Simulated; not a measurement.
# Quasiparticle gap of CBrF3 (P2_1/c)

Aim: the quasiparticle gap of CBrF3 (P2_1/c), starting from PBE.

Main program and level: unnamed code; PBE, then G0W0 on it, plane waves, PAW.

## 1. Set-up

Symmetry: P2_1/c, No. 14, monoclinic system. Conventional cell: a = 7.962 Å, b = 5.853 Å, c = 8.146 Å, α = 90.00°, β = 111.72°, γ = 90.00°. Nearest to C lie 3 F at 1.31 to 1.33 Å and 1 Br at 1.91 Å. Nearest to Br lie 1 C at 1.91 Å. F has 1 C at 1.31 Å nearest. Nearest to F lie 1 C at 1.33 Å. Nearest to F lie 1 C at 1.33 Å. Farther neighbours and most contacts between anions are not listed.

The start is a cell from the Crystallography Open Database.

## 2. Relaxing the structure

The structure is relaxed first.

This step: DFT, PBE, plane waves, PAW; PAW set soft_1.

The input, input.yaml:

```yaml
crystal:
  lattice:
    - [7.9616, 0.0, 0.0]
    - [0.0, 5.8533, 0.0]
    - [-3.0148630402, 0.0, 7.5675568613]
  atoms:
    - { symbol: C, position: [0.8023, 0.11, 0.6888] }
    - { symbol: C, position: [0.1977, 0.61, 0.8112] }
    - { symbol: C, position: [0.1977, 0.89, 0.3112] }
    - { symbol: C, position: [0.8023, 0.39, 0.1888] }
    - { symbol: Br, position: [0.6526, 0.8888, 0.7419] }
    - { symbol: Br, position: [0.3474, 0.3888, 0.7581] }
    - { symbol: Br, position: [0.3474, 0.1112, 0.2581] }
    - { symbol: Br, position: [0.6526, 0.6112, 0.2419] }
    - { symbol: F, position: [0.9601, 0.124, 0.8191] }
    - { symbol: F, position: [0.0399, 0.624, 0.6809] }
    - { symbol: F, position: [0.0399, 0.876, 0.1809] }
    - { symbol: F, position: [0.9601, 0.376, 0.3191] }
    - { symbol: F, position: [0.7244, 0.3141, 0.665] }
    - { symbol: F, position: [0.2756, 0.8141, 0.835] }
    - { symbol: F, position: [0.2756, 0.6859, 0.335] }
    - { symbol: F, position: [0.7244, 0.1859, 0.165] }
    - { symbol: F, position: [0.8255, 0.0548, 0.5408] }
    - { symbol: F, position: [0.1745, 0.5548, 0.9592] }
    - { symbol: F, position: [0.1745, 0.9452, 0.4592] }
    - { symbol: F, position: [0.8255, 0.4452, 0.0408] }
kpoints:
  mp_grid: { grid: [4, 4, 4] }
hamiltonian:
  xc: pbe
  pseudopotentials: { kind: paw, paw: { folder: soft_1 } }
scf:
  occupations: { method: fermi_dirac, width: 0.02 }
relax:
  f_tol: 0.02
  max_steps: 60
output:
  write_density: true
  write_potential: true
  elf: true
  volumetric_format: npy
```

Run with:

```
$ dft run input.yaml --threads 2 --pin off --max-ram 92160MiB --backend cuda --events-out ev --progress --plain --runs-dir out --devices 1 --max-vram 13GiB
```

Numbers of over 12 decimals in the logs are rounded to 6 here.

Log:

```text
GPUs: using 1 of 1 available (devices: 1).
Engine: dft, x86_64-unknown-linux-gnu
Pseudopotentials: kind: paw
Pseudopotential: C, paw, valence charge 4, recommended cutoff 420 eV (normal), soft_1/C.paw
Pseudopotential: Br, paw, valence charge 7, recommended cutoff 420 eV (normal), soft_1/Br.paw
Pseudopotential: F, paw, valence charge 7, recommended cutoff 420 eV (normal), soft_1/F.paw
Functional definition: PBE
  parameter kappa = 0.804
  parameter beta = 0.066725
  exchange = pbe_x(kappa = kappa, mu = beta*pi^2/3)
  correlation = pbe_c(beta = beta)
device memory: the entry about to start is reckoned to put 3.8 GiB on a device that reports 43.0 GiB free (of which the cap on the GPU budget leaves the run 13.0 GiB)
GPU FFT provider: cuFFT
GPU libraries: cuBLAS 13.8.2, cuFFT 12.4.0, cuSOLVER 12.3.4
Crystal: 20 atoms, lattice volume = 352.661 Å³
Basis set: ecut = 420 eV, 6897 PW (Γ), exchange–correlation on 108×80×120 points (8 copies of the dense FFT grid, shifted against one another)
Bands: 84, of which v1, the nominal top of the filled ones, is band 64 counted from 1 (63 counted from 0)
Symmetry: 4 space group operations
Space group: P21/c (ITA 14), of the structure as read, at distance tolerance 7.1e-5 Å
k-points: 30 of 64
Non-local potential: C, projectors of the file, l = 0: 2, l = 1: 2, l = 2: 1
Non-local potential: Br, projectors of the file, l = 0: 2, l = 1: 2, l = 2: 2
Non-local potential: F, projectors of the file, l = 0: 2, l = 1: 2, l = 2: 1
PAW form: soft (Blöchl's): semilocal exchange-correlation on the pseudo side does not see the compensation charge
PAW one-centre angular grid: C, 110 points (default); XC on 64 Gauss nodes
PAW one-centre angular grid: Br, 110 points (default); XC on 64 Gauss nodes
PAW one-centre angular grid: F, 110 points (default); XC on 64 Gauss nodes
Initial density: superposition of atomic densities (chi_scale 0.1, normalization cell, long waves kept (reshape's long-wave potential 0.79 eV rms))
Initial wavefunctions: pseudopotential atomic-orbital guess
GPU buffer pool allocated for 129600 grid points (all kernels)
GPU transforms: local potential and band sums: pruned to the plane-wave sphere, on 54×40×60
Functional: x = pbe(κ = 0.804, μ = 0.219515), c = pbe(β = 0.066725)
SCF iter   1: F=—  HF=-21834.197631 eV  |F-HF|=—  |Δ(HF+E_count)|=         —  Δρ=6.52e-2  dr2=1.32e1  ethr=3.10e-3  ⟨swp⟩=6.3  Hψ=10362  notcnv=0  defer=83
preconditioner: auto → Resta (q_TF=auto, 2.304 Å⁻¹)  ε∞=2.7  [insulator: Δε(μ)=5.931 eV  Ē_g=17.220 eV  σ=0.020 eV  W_gap=1.00  n_scr=66 (ndim 8)  ℏωp=22.4 eV  f_vac=0.161  D(μ)=0.00/eV (n_scr^D=0)  ε∞_Penn≈2.7]
SCF iter   2: F=—  HF=-21830.616501 eV  |F-HF|=—  |Δ(HF+E_count)|=    3.58e0  Δρ=3.26e-2  dr2=2.41e0  ethr=3.10e-3  ⟨swp⟩=3.0  Hψ=4229  notcnv=0  defer=480
SCF iter   3: F=—  HF=-21829.975072 eV  |F-HF|=—  |Δ(HF+E_count)|=   6.41e-1  Δρ=8.95e-3  dr2=2.49e-1  ethr=1.88e-3  ⟨swp⟩=3.0  Hψ=4836  notcnv=0  defer=480
SCF iter   4: F=—  HF=-21829.921922 eV  |F-HF|=—  |Δ(HF+E_count)|=   5.31e-2  Δρ=3.32e-3  dr2=3.29e-2  ethr=1.94e-4  ⟨swp⟩=2.8  Hψ=4408  notcnv=0  defer=480
SCF iter   5: F=—  HF=-21829.919301 eV  |F-HF|=—  |Δ(HF+E_count)|=   2.62e-3  Δρ=1.16e-3  dr2=4.13e-3  ethr=2.57e-5  ⟨swp⟩=2.0  Hψ=4174  notcnv=0  defer=480
SCF iter   6: F=—  HF=-21829.920198 eV  |F-HF|=—  |Δ(HF+E_count)|=   8.97e-4  Δρ=2.65e-4  dr2=2.17e-4  ethr=3.23e-6  ⟨swp⟩=2.1  Hψ=3547  notcnv=0  defer=480
SCF iter   7: F=—  HF=-21829.920385 eV  |F-HF|=—  |Δ(HF+E_count)|=   1.86e-4  Δρ=1.38e-4  dr2=3.95e-5  ethr=1.69e-7  ⟨swp⟩=2.0  Hψ=3720  notcnv=0  defer=480
SCF iter   8: F=-21829.920384 eV  HF=-21829.920383 eV  |F-HF|=1.10e-6  |Δ(HF+E_count)|=   1.22e-6  Δρ=4.09e-5  dr2=4.29e-6  ethr=7.81e-9  ⟨swp⟩=11.0  Hψ=22893  notcnv=0
SCF 1 converged in 8 iterations: F = -21829.920384 eV  dr2 = 4.29e-6
  greatest PAW one-centre occupation: 0.934 electrons in one spin orbital (limit 2), on the F atom at site 11 (counted from 0), in its partial waves of l = 0
relax step   1: F+E_penalty+E_count = -21829.92038446 eV  Δ(F+E_penalty+E_count) = +0.000e0 eV  max|allowed force component| = 8.591e-1 eV/Å  Δτ_max = 0.0000 Å  (8 SCF iters, dr2 threshold 1.00e-5 eV, accepted)
[... from here on, the SCF cycles and remarks between the steps are left out ...]
relax step   2: F+E_penalty+E_count = -21830.05887311 eV  Δ(F+E_penalty+E_count) = -1.385e-1 eV  max|allowed force component| = 3.687e-1 eV/Å  Δτ_max = 0.0402 Å  (5 SCF iters, dr2 threshold 4.61e-5 eV, accepted)
relax step   3: F+E_penalty+E_count = -21830.07836330 eV  Δ(F+E_penalty+E_count) = -1.949e-2 eV  max|allowed force component| = 7.742e-2 eV/Å  Δτ_max = 0.0564 Å  (6 SCF iters, dr2 threshold 8.50e-6 eV, accepted)
relax step   4: F+E_penalty+E_count = -21830.07820179 eV  Δ(F+E_penalty+E_count) = +1.615e-4 eV  max|allowed force component| = 7.212e-2 eV/Å  Δτ_max = 0.0628 Å  (8 SCF iters, rejected (line search))
relax step   5: F+E_penalty+E_count = -21830.07836368 eV  Δ(F+E_penalty+E_count) = -3.791e-7 eV  max|allowed force component| = 7.742e-2 eV/Å  Δτ_max = 0.0000 Å  (8 SCF iters, accepted)
relax step   6: F+E_penalty+E_count = -21830.07821544 eV  Δ(F+E_penalty+E_count) = +1.482e-4 eV  max|allowed force component| = 7.218e-2 eV/Å  Δτ_max = 0.0628 Å  (8 SCF iters, rejected (line search))
relax step   7: F+E_penalty+E_count = -21830.08347422 eV  Δ(F+E_penalty+E_count) = -5.111e-3 eV  max|allowed force component| = 2.313e-2 eV/Å  Δτ_max = 0.0314 Å  (7 SCF iters, accepted)
relax step   8: F+E_penalty+E_count = -21830.08365287 eV  Δ(F+E_penalty+E_count) = -1.787e-4 eV  max|allowed force component| = 3.104e-2 eV/Å  Δτ_max = 0.0101 Å  (6 SCF iters, accepted)
relax step   9: F+E_penalty+E_count = -21830.08382017 eV  Δ(F+E_penalty+E_count) = -1.673e-4 eV  max|allowed force component| = 2.440e-3 eV/Å  Δτ_max = 0.0046 Å  (5 SCF iters, accepted)
device memory: the entry about to start is reckoned to put 4.0 GiB (of the 4.3 GiB reckoned in all, the device holds 0.3 GiB already) on a device that reports 38.9 GiB free (of which the cap on the GPU budget leaves the run 12.7 GiB)
NSCF: frozen V_eff on 30 k-points
the band table was solved once a step of the walk had ended and its energy, with any forces and stress, was formed, with the checks that follow a solve (14258 applications of the Hamiltonian). They found nothing against the state; the energy, forces and stress were not computed again (output.eigenvalues in the input reference)
SCF converged after 5 iterations
Free energy (F): -21830.083820 eV
Harris-Foulkes:  -21830.083820 eV  (|F-HF|=3.29e-8)
Internal energy: -21830.083820 eV  (E = F + TS)
E sigma→0 (E₀):  -21830.083820 eV
Fermi energy:    2.528712 eV
--- Per-component energies (eV) ---
  E_band       = -1148.272115
  E_kinetic    = 3226.602855
  E_local      = -12182.183254  (includes V_loc(G=0)·N_el)
  E_nonlocal   = 1341.152986
  E_hartree    = 4609.767173
  E_xc         = -1883.810571
  E_vxc        = -1831.712189  (∫ρ·V_xc dr)
  E_paw        = -12110.553640  (= ΣΔE_a)
  E_vpaw       = -921.663178  (= ΣTr[D̂ρ^β])
  E_aug_tail   = 0.008404  (compensation charges beyond the density's cutoff)
  E_ewald      = -4831.067773
  E_smearing   = -0.000000  (= −TS)
  E_closure    = 0.000000  (closes the sum)
  Σ components = -21830.083820   (vs F -21830.083820, Δ=0.00e0)
--- Forces (eV/Å), atoms counted from 1 ---
  atom   1  C      0.00244009    -0.00085838    -0.00022082
  atom   2  C     -0.00244009    -0.00085838     0.00022082
  atom   3  C     -0.00244009     0.00085838     0.00022082
  atom   4  C      0.00244009     0.00085838    -0.00022082
  atom   5  Br     0.00022129     0.00073243     0.00005205
  atom   6  Br    -0.00022129     0.00073243    -0.00005205
  atom   7  Br    -0.00022129    -0.00073243    -0.00005205
  atom   8  Br     0.00022129    -0.00073243     0.00005205
  atom   9  F     -0.00099221    -0.00034866     0.00047027
  atom  10  F      0.00099221    -0.00034866    -0.00047027
  atom  11  F      0.00099221     0.00034866    -0.00047027
  atom  12  F     -0.00099221     0.00034866     0.00047027
  atom  13  F     -0.00100582     0.00062485    -0.00003383
  atom  14  F      0.00100582     0.00062485     0.00003383
  atom  15  F      0.00100582    -0.00062485     0.00003383
  atom  16  F     -0.00100582    -0.00062485    -0.00003383
  atom  17  F     -0.00093454    -0.00056265    -0.00022568
  atom  18  F      0.00093454    -0.00056265     0.00022568
  atom  19  F      0.00093454     0.00056265     0.00022568
  atom  20  F     -0.00093454     0.00056265    -0.00022568
  max |Σ_I F_I| component: 2.17e-19 eV/Å
--- Band table (eV; the first three rows and the last of 30) ---
  k-point 0: bands = [... 60 lower, -0.1498, -0.0677, -0.0212, -0.0043, 4.9616, 5.2392, 5.4454, 5.5725, ... 16 higher]
  k-point 1: bands = [... 60 lower, -0.1134, -0.1029, -0.0718, 0.0206, 4.9895, 5.1835, 5.4963, 5.5749, ... 16 higher]
  k-point 2: bands = [... 60 lower, -0.1218, -0.1218, -0.0170, -0.0170, 5.0728, 5.0728, 5.5602, 5.5602, ... 16 higher]
  k-point 29: bands = [... 60 lower, -0.2237, -0.2237, -0.0637, -0.0637, 5.2536, 5.2536, 5.4068, 5.4068, ... 16 higher]
--- Relaxed structure (9 steps of the walk, 7 accepted, 0 SCFs on fresh bases) ---
  F+E_penalty+E_count = -21830.08382017 eV   max|allowed force component| = 2.440e-3 eV/Å
  atoms:
    - { symbol: C, position: [0.801923, 0.108777, 0.687547] }
    - { symbol: C, position: [0.198077, 0.608777, 0.812453] }
    - { symbol: C, position: [0.198077, 0.891223, 0.312453] }
    - { symbol: C, position: [0.801923, 0.391223, 0.187547] }
    - { symbol: Br, position: [0.647667, 0.886820, 0.741662] }
    - { symbol: Br, position: [0.352333, 0.386820, 0.758338] }
    - { symbol: Br, position: [0.352333, 0.113180, 0.258338] }
    - { symbol: Br, position: [0.647667, 0.613180, 0.241662] }
    - { symbol: F, position: [0.962007, 0.121725, 0.821793] }
    - { symbol: F, position: [0.037993, 0.621725, 0.678207] }
    - { symbol: F, position: [0.037993, 0.878275, 0.178207] }
    - { symbol: F, position: [0.962007, 0.378275, 0.321793] }
    - { symbol: F, position: [0.724198, 0.315614, 0.661341] }
    - { symbol: F, position: [0.275802, 0.815614, 0.838659] }
    - { symbol: F, position: [0.275802, 0.684386, 0.338659] }
    - { symbol: F, position: [0.724198, 0.184386, 0.161341] }
    - { symbol: F, position: [0.829867, 0.047805, 0.541384] }
    - { symbol: F, position: [0.170133, 0.547805, 0.958616] }
    - { symbol: F, position: [0.170133, 0.952195, 0.458616] }
    - { symbol: F, position: [0.829867, 0.452195, 0.041384] }
```

Run time: 80 s. Hardware: 1 × NVIDIA H100 80GB HBM3 (shared by 6 runs) with 2 threads of AMD EPYC 7R13 (Zen 3), shared host; peak memory 1.3 GiB; 2.4 min of CPU time.

The steps of the relaxation:

```csv
step,energy less that of the first step (eV),largest force component (eV/Å)
1,0.0000,0.8591
2,-0.1385,0.3687
3,-0.1580,0.0774
4,-0.1578,0.0721
5,-0.1580,0.0774
6,-0.1578,0.0722
7,-0.1631,0.0231
8,-0.1633,0.0310
9,-0.1634,0.0024
```

Relaxation steps 4, 6 were tried and not accepted.

Forces are held to the 4 operations that the run works with; a distortion that breaks them can't arise in this run.

The atoms that moved most (Å):

```csv
atom,dx,dy,dz,length
F20,0.033,0.041,0.004,0.053
F19,-0.033,0.041,-0.004,0.053
F17,0.033,-0.041,0.004,0.053
F18,-0.033,-0.041,-0.004,0.053
Br5,-0.039,-0.012,-0.002,0.040
Br7,0.039,0.012,0.002,0.040
Br6,0.039,-0.012,0.002,0.040
Br8,-0.039,0.012,-0.002,0.040
```

The relaxed structure:

```cif
data_structure
_symmetry_space_group_name_H-M 'P 1'
_symmetry_Int_Tables_number 1
_cell_length_a 7.9616
_cell_length_b 5.8533
_cell_length_c 8.1460
_cell_angle_alpha 90.000
_cell_angle_beta 111.722
_cell_angle_gamma 90.000
_cell_volume 352.66
loop_
_atom_site_label
_atom_site_type_symbol
_atom_site_fract_x
_atom_site_fract_y
_atom_site_fract_z
_atom_site_occupancy
C1 C 0.80192 0.10878 0.68755 1
C2 C 0.19808 0.60878 0.81245 1
C3 C 0.19808 0.89122 0.31245 1
C4 C 0.80192 0.39122 0.18755 1
Br5 Br 0.64767 0.88682 0.74166 1
Br6 Br 0.35233 0.38682 0.75834 1
Br7 Br 0.35233 0.11318 0.25834 1
Br8 Br 0.64767 0.61318 0.24166 1
F9 F 0.96201 0.12173 0.82179 1
F10 F 0.03799 0.62173 0.67821 1
F11 F 0.03799 0.87827 0.17821 1
F12 F 0.96201 0.37827 0.32179 1
F13 F 0.72420 0.31561 0.66134 1
F14 F 0.27580 0.81561 0.83866 1
F15 F 0.27580 0.68439 0.33866 1
F16 F 0.72420 0.18439 0.16134 1
F17 F 0.82987 0.04781 0.54138 1
F18 F 0.17013 0.54781 0.95862 1
F19 F 0.17013 0.95219 0.45862 1
F20 F 0.82987 0.45219 0.04138 1
```

(Continued in part 2 of 3.)

[Paths, hosts, dates, memory and timing lines, banners, echoed tables and standing remarks are left out of the program output.]

[Logs are printed without paths, hosts, clocks, repeated set-up lines and the standing remarks that a program may print on its own settings, such as how far it seeks lower states.]

[Runs of the session that timed out or met a known fault of the program may be left out.]

[Cells called generated may have been cut or substituted from an entry of the Crystallography Open Database or the Materials Project.]

[Hosts, paths, dates, database ids (printed as entryN), source tags and the programs' standing remarks are cut or masked in the printed files.]

[Where an RPA ε∞ is given, it is that of the G0W0 mesh and is not shown converged in it. Names of k-points follow the symmetry that the program found, which can be lower than the space group named. Band edges on a path are those of the sampled points; other points can move an edge, and change direct to indirect where valleys lie close.]

[Hybrid gaps are those of their k-mesh and are not shown converged in it.]
